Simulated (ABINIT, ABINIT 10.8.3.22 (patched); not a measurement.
## AlAs (F-43m): G0W0 with ABINIT, start to end

How does a plane-wave GW calculation on AlAs (F-43m) run from the first input to the gap?

Program: ABINIT 10.8.3.22 (patched build). Level of theory: LDA and many-body steps on it, plane waves. Results are calculated unless marked as measured.

**What was measured.**

- Gap 3.018 eV: lowest direct gap at Gamma; earlier measurement quoted from literature, technique not stated; 300 K; bulk crystal (pure AlAs, literature value used as model input) (quoted in “Simultaneous Measurement of Mid-Infrared Refractive Indices in Thin-Film Heterostructures: Methodology and Results for GaAs/AlGaAs”, 2023, arxiv:2301.08293).

Report form: the programs' logs are mostly left out.

### Step 1. The structure

The structure is cubic, space group F-43m (No. 216). The conventional cell has a = 5.661 Å, b = 5.661 Å, c = 5.661 Å, α = 90.00°, β = 90.00°, γ = 90.00°. Nearest to Al lie 4 As at 2.45 Å. As has 4 Al at 2.45 Å nearest. Farther neighbours are not listed.

The cell and positions come from the Crystallography Open Database and are kept as given unless a step says otherwise.

### Step 2. Ground state

This step: ABINIT 10.8.3.22 (patched build); DFT, LDA, plane waves, norm-conserving pseudopotentials.

The ground-state density comes first.

run.abi reads:

```
acell 3*1.0 Angstrom
rprim 
  -0.000000000000 2.830400000000 2.830400000000
  2.830400000000 0.000000000000 2.830400000000
  2.830400000000 2.830400000000 0.000000000000
ntypat 2
znucl 13 33
natom 2
typat 1 2
xred 
  0.000000000000 0.000000000000 0.000000000000
  0.250000000000 0.250000000000 0.250000000000
pp_dirpath "pseudos"
pseudos "Al.upf, As.upf"
ecut 34
ngkpt 6 6 6
nshiftk 1
shiftk 0 0 0
kptopt 1
chksymbreak 0
nband 14
occopt 1
tolvrs 1e-10
nstep 60
prtwf 0
optforces 0
optstress 0
indata_prefix "in"
outdata_prefix "out"
tmpdata_prefix "tmp"
```

Launch:

```console
abinit run.abi > log
```

Wall time 36 s (1 MPI rank of Intel Xeon Platinum 8259CL at 2.50GHz (Skylake/Cascade Lake), shared host); peak memory 0.08 GiB.

This step gave:

| Property | Result |
| --- | --- |
| total energy | -2948.7388 eV |
| gap | 1.351 eV |
| k of the valence top | 0, 0, 0 |
| k of the conduction bottom | 0.5, 0.5, 0 |
| least direct gap | 1.835 eV |

The gap is indirect, with the least direct gap 0.48 eV higher.

### Step 3. Bands along the symmetry lines

Levels along a band path, at the cheap level, show where the edges lie and whether the meshes to come will hold them.

run.abi reads:

```
acell 3*1.0 Angstrom
rprim 
  -0.000000000000 2.830400000000 2.830400000000
  2.830400000000 0.000000000000 2.830400000000
  2.830400000000 2.830400000000 0.000000000000
ntypat 2
znucl 13 33
natom 2
typat 1 2
xred 
  0.000000000000 0.000000000000 0.000000000000
  0.250000000000 0.250000000000 0.250000000000
pp_dirpath "pseudos"
pseudos "Al.upf, As.upf"
ecut 34
iscf -2
irdden 1
kptopt 0
nkpt 50
kpt 
  0.00000000 0.00000000 0.00000000
  -0.06250000 -0.06250000 0.00000000
  -0.12500000 -0.12500000 0.00000000
  -0.18750000 -0.18750000 0.00000000
  -0.25000000 -0.25000000 0.00000000
  -0.31250000 -0.31250000 0.00000000
  -0.37500000 -0.37500000 0.00000000
  -0.43750000 -0.43750000 0.00000000
  -0.50000000 -0.50000000 0.00000000
  -0.48437500 -0.48437500 0.03125000
  -0.46875000 -0.46875000 0.06250000
  -0.45312500 -0.45312500 0.09375000
  -0.43750000 -0.43750000 0.12500000
  -0.42187500 -0.42187500 0.15625000
  -0.40625000 -0.40625000 0.18750000
  -0.39062500 -0.39062500 0.21875000
  -0.37500000 -0.37500000 0.25000000
  -0.37500000 0.00000000 0.37500000
  -0.32812500 0.00000000 0.32812500
  -0.28125000 0.00000000 0.28125000
  -0.23437500 0.00000000 0.23437500
  -0.18750000 0.00000000 0.18750000
  -0.14062500 0.00000000 0.14062500
  -0.09375000 0.00000000 0.09375000
  -0.04687500 0.00000000 0.04687500
  0.00000000 0.00000000 0.00000000
  0.00000000 0.00000000 0.06250000
  0.00000000 0.00000000 0.12500000
  0.00000000 0.00000000 0.18750000
  0.00000000 0.00000000 0.25000000
  0.00000000 0.00000000 0.31250000
  0.00000000 0.00000000 0.37500000
  0.00000000 0.00000000 0.43750000
  -0.00000000 -0.00000000 0.50000000
  -0.06250000 -0.03125000 0.46875000
  -0.12500000 -0.06250000 0.43750000
  -0.18750000 -0.09375000 0.40625000
  -0.25000000 -0.12500000 0.37500000
  -0.31250000 -0.15625000 0.34375000
  -0.37500000 -0.18750000 0.31250000
  -0.43750000 -0.21875000 0.28125000
  -0.50000000 -0.25000000 0.25000000
  -0.50000000 -0.28125000 0.21875000
  -0.50000000 -0.31250000 0.18750000
  -0.50000000 -0.34375000 0.15625000
  -0.50000000 -0.37500000 0.12500000
  -0.50000000 -0.40625000 0.09375000
  -0.50000000 -0.43750000 0.06250000
  -0.50000000 -0.46875000 0.03125000
  -0.50000000 -0.50000000 0.00000000
istwfk *1
nband 16
nbdbuf 2
tolwfr 1e-08
nstep 40
prtwf 0
prtvol 0
indata_prefix "in"
outdata_prefix "out"
tmpdata_prefix "tmp"
```

Launch:

```console
abinit run.abi > log
```

Elapsed: 51 s, on 1 MPI rank; peak memory 0.1 GiB.

Numbers from this step:

* gap: 1.351 eV
* k of the valence top: 0, 0, 0
* k of the conduction bottom: -0.5, -0.5, 0
* least direct gap: 1.835 eV

The gap is 1.351 eV, as in the run before at this level.

Electronic bands along the path, in eV, zero at the top of the highest filled band:

| point | band 6 | band 7 | band 8 | band 9 | band 10 | band 11 | band 12 | band 13 |
| --- | --- | --- | --- | --- | --- | --- | --- | --- |
| Γ | -11.92 | 0.00 | 0.00 | 0.00 | 1.83 | 4.26 | 4.26 | 4.26 |
| halfway | -11.15 | -3.25 | -1.34 | -1.34 | 2.51 | 3.68 | 6.79 | 6.79 |
| X | -9.97 | -5.44 | -2.17 | -2.17 | 1.35 | 2.21 | 10.20 | 10.20 |
| halfway | -9.97 | -5.36 | -2.72 | -2.08 | 1.71 | 2.95 | 9.44 | 9.45 |
| U | -10.00 | -5.19 | -3.43 | -1.80 | 2.16 | 4.90 | 8.12 | 8.20 |
| jump to K | -10.00 | -5.19 | -3.43 | -1.80 | 2.16 | 4.90 | 8.12 | 8.20 |
| halfway | -11.08 | -3.72 | -2.01 | -0.46 | 3.61 | 4.88 | 5.15 | 5.83 |
| Γ | -11.92 | 0.00 | 0.00 | 0.00 | 1.83 | 4.26 | 4.26 | 4.26 |
| halfway | -11.35 | -3.42 | -0.48 | -0.48 | 2.49 | 4.89 | 4.89 | 6.32 |
| L | -10.51 | -5.59 | -0.82 | -0.82 | 2.01 | 4.66 | 4.66 | 7.60 |
| halfway | -10.26 | -5.28 | -2.71 | -1.54 | 3.59 | 4.17 | 6.63 | 7.57 |
| W | -9.94 | -5.10 | -3.19 | -2.84 | 4.26 | 5.57 | 5.62 | 6.00 |
| halfway | -9.96 | -5.29 | -2.70 | -2.55 | 2.42 | 3.33 | 8.04 | 8.77 |
| X | -9.97 | -5.44 | -2.17 | -2.17 | 1.35 | 2.21 | 10.20 | 10.20 |

### Step 4. Empty states on the mesh, 4×4×4 mesh, 35 bands

The sums over transitions need many empty states on a uniform mesh; this step solves for them.

run.abi reads:

```
acell 3*1.0 Angstrom
rprim 
  -0.000000000000 2.830400000000 2.830400000000
  2.830400000000 0.000000000000 2.830400000000
  2.830400000000 2.830400000000 0.000000000000
ntypat 2
znucl 13 33
natom 2
typat 1 2
xred 
  0.000000000000 0.000000000000 0.000000000000
  0.250000000000 0.250000000000 0.250000000000
pp_dirpath "pseudos"
pseudos "Al.upf, As.upf"
ecut 34
ngkpt 4 4 4
nshiftk 1
shiftk 0 0 0
kptopt 1
chksymbreak 0
iscf -2
irdden 1
istwfk *1
nband 35
nbdbuf 4
tolwfr 1e-09
nstep 60
prtvol 0
indata_prefix "in"
outdata_prefix "out"
tmpdata_prefix "tmp"
```

Launch:

```console
abinit run.abi > log
```

Wall time 32 s (1 MPI rank); peak memory 0.07 GiB.

This step gave:

| Item | Value |
| --- | --- |
| gap | 1.351 eV |
| k of the valence top | 0, 0, 0 |
| k of the conduction bottom | 0.5, 0.5, 0 |
| least direct gap | 1.835 eV |
| k points computed | 8 |
| lowest point of the top converged band, above the valence top | 26.70 eV |

On this mesh the gap is 1.351 eV.

### Step 5. Screening, 4×4×4 mesh, 31 bands, screening to 98 eV

The RPA dielectric matrix is built and inverted for each q.

This step: RPA screening on LDA, plane waves, norm-conserving pseudopotentials.

run.abi, as its differences from that of step 4:

```diff
@@ -20,10 +20,11 @@
 chksymbreak 0
-iscf -2
-irdden 1
 istwfk *1
-nband 35
-nbdbuf 4
-tolwfr 1e-09
-nstep 60
-prtvol 0
+occopt 1
+irdwfk 1
+optdriver 3
+nband 31
+ecuteps 3.6
+inclvkb 2
+awtr 1
+symchi 1
 indata_prefix "in"
```

Launch:

```console
abinit run.abi > log
```

Elapsed: 21 s, on 1 MPI rank; peak memory 0.16 GiB.

This step gave:

```
ε∞ with local fields, on this mesh, along the program's q direction : 15.61
the same without local fields                                       : 17.53
plasma frequency                                                    : 23.39 eV
plane waves in the screening matrix                                 : 113
```

Local fields lower ε∞ by 11 %. On a Γ-centred mesh this coarse the value itself is usually too large, while a short band sum pulls it down.

### Step 6. Self-energy, 4×4×4 mesh, 31 bands, screening to 98 eV

The self-energy is evaluated for the states that the input lists, and the levels follow from it, in one-shot runs by the linearised quasiparticle equation.

This step: G0W0 on LDA, plane waves, norm-conserving pseudopotentials.

run.abi, as its differences from that of step 5:

```diff
@@ -23,8 +23,17 @@
 irdwfk 1
-optdriver 3
+optdriver 4
 nband 31
+gwcalctyp 0
+ecutsigx 34
+symsigma 1
+nkptgw 2
+kptgw 
+  0.0000000000 0.0000000000 0.0000000000
+  0.5000000000 0.5000000000 0.0000000000
+bdgw 
+  7 13
+  8 11
 ecuteps 3.6
-inclvkb 2
-awtr 1
-symchi 1
+irdscr 1
+ppmodel 1
 indata_prefix "in"
```

Launch:

```console
abinit run.abi > log
```

The job ended after 8.1 s (1 MPI rank; peak memory 0.18 GiB).

Numbers from this step:

* G0W0 gap on the points computed: 2.182 eV
* starting gap on the mesh: 1.351 eV
* k of the valence top: 0, 0, 0
* k of the conduction bottom: 0.5, 0.5, 0
* Z at the valence top: 0.787
* Z at the conduction bottom: 0.802
* least direct G0W0 gap on the computed points: 2.868 eV

The gap on the mesh goes from 1.35 eV to 2.18 eV, a correction of +0.83 eV.

Limits: finite bands, cutoff and mesh; exchange with frozen shells missing; no spin-orbit coupling; coarse k mesh. v1 is the top filled band, c1 the lowest empty one. Levels before and after the correction, in eV, zero at the valence-band top of each column:

|  | conduction bottom | valence top |
| --- | --- | --- |
| Kohn-Sham | 1.35 | 0.00 |
| G0W0 | 2.18 | 0.00 |

|  | level | energy (eV) |
| --- | --- | --- |
| Kohn-Sham | Γ v3-v1 | 0.000 |
| Kohn-Sham | Γ c1 | 1.835 |
| Kohn-Sham | Γ c2-c4 | 4.264 |
| Kohn-Sham | (0.5 0.5 0) v2-v1 | -2.173 |
| Kohn-Sham | (0.5 0.5 0) c1 | 1.351 |
| Kohn-Sham | (0.5 0.5 0) c2 | 2.213 |
| G0W0 | Γ v3-v1 | 0.000 |
| G0W0 | Γ c1 | 2.868 |
| G0W0 | Γ c2-c4 | 5.278 |
| G0W0 | (0.5 0.5 0) v2-v1 | -2.316 |
| G0W0 | (0.5 0.5 0) c1 | 2.182 |
| G0W0 | (0.5 0.5 0) c2 | 3.174 |

### Step 7. Where the time went

Times are wall times on 1 MPI rank of Intel Xeon Platinum 8259CL at 2.50GHz (Skylake/Cascade Lake), shared host, good to a factor of about two.

| step | time | share | memory (GiB) |
| --- | --- | --- | --- |
| ground state | 36 s | 24 % | 0.08 |
| bands along the symmetry lines | 51 s | 34 % | 0.1 |
| empty states on the mesh | 32 s | 22 % | 0.07 |
| screening | 21 s | 14 % | 0.16 |
| self-energy | 8.1 s | 6 % | 0.18 |

### Step 8. Summary of results

| Item | Value |
| --- | --- |
| LDA gap | 1.35 eV, indirect |
| G0W0 gap on the mesh | 2.18 eV |
| GW settings | 4×4×4 mesh, 31 bands, screening to 98 eV, Godby-Needs plasmon pole |
| known limits | not at the basis limit; exchange with frozen shells missing; no spin-orbit coupling; coarse k mesh |

**Reading.** G0W0 moves the gap on the mesh from 1.35 eV to 2.18 eV (+0.83 eV), with Z of 0.79 and 0.80 at the edges. Local fields lower the RPA ε∞ on this mesh from 17.53 to 15.61; a Γ-centred mesh this coarse tends to raise both, most where the direct gap is narrow, while a short band sum lowers them. Only 2 of the mesh's irreducible points were corrected, so a valley elsewhere could overtake. Against experiment, by G0W0@LDA: the direct gap of 2.87 eV lies −0.15 eV from the measured 3.018 eV (direct, 300 K, quoted 2023). An exciton line or allowed optical edge lies below the quasiparticle gap by the binding energy; a forbidden edge can push the onset above it. The calculation has static nuclei and no excitons; a measured gap holds zero-point and thermal motion, which mostly lowers it. Bands and cutoff are finite, so the gap is not at the basis limit. The miss can reach some tenths of an eV and take either sign; the mesh is an error of its own. In the G0W0 run levels were corrected at 2 k points alone, so a gap called «on the mesh» is the least over those, and an edge elsewhere would be missed. The 4×4×4 mesh is coarse for this cell, which bears on the long-range parts of exchange and screening. The norm-conserving file of at least one element keeps a d shell over frozen s and p shells of the same row. Exchange with those shells is missing from the self-energy, an error of 0.3 to 0.9 eV in cases checked, whose sign depends on which edge lies on those atoms. The many-body steps are scalar-relativistic: spin-orbit coupling is not in them.

[Paths, hosts, dates, memory and timing lines, banners, echoed tables and standing remarks are left out of the program output.]

[Logs are printed without paths, hosts, clocks, repeated set-up lines and the standing remarks that a program may print on its own settings, such as how far it seeks lower states.]

[Runs of the session that timed out or met a known fault of the program may be left out.]

[Hosts, paths, dates, database ids (printed as entryN), source tags and the programs' standing remarks are cut or masked in the printed files.]

[G0W0 gaps are taken among the corrected bands and points alone; a level outside them can change the order at an edge.]

[Where the unnamed code stands beside ABINIT at settings called matched, ABINIT's density can come from a denser mesh and the files from another edition; pairs whose starting gaps differed by over 0.03 eV were left out, so agreement reads better than it is.]
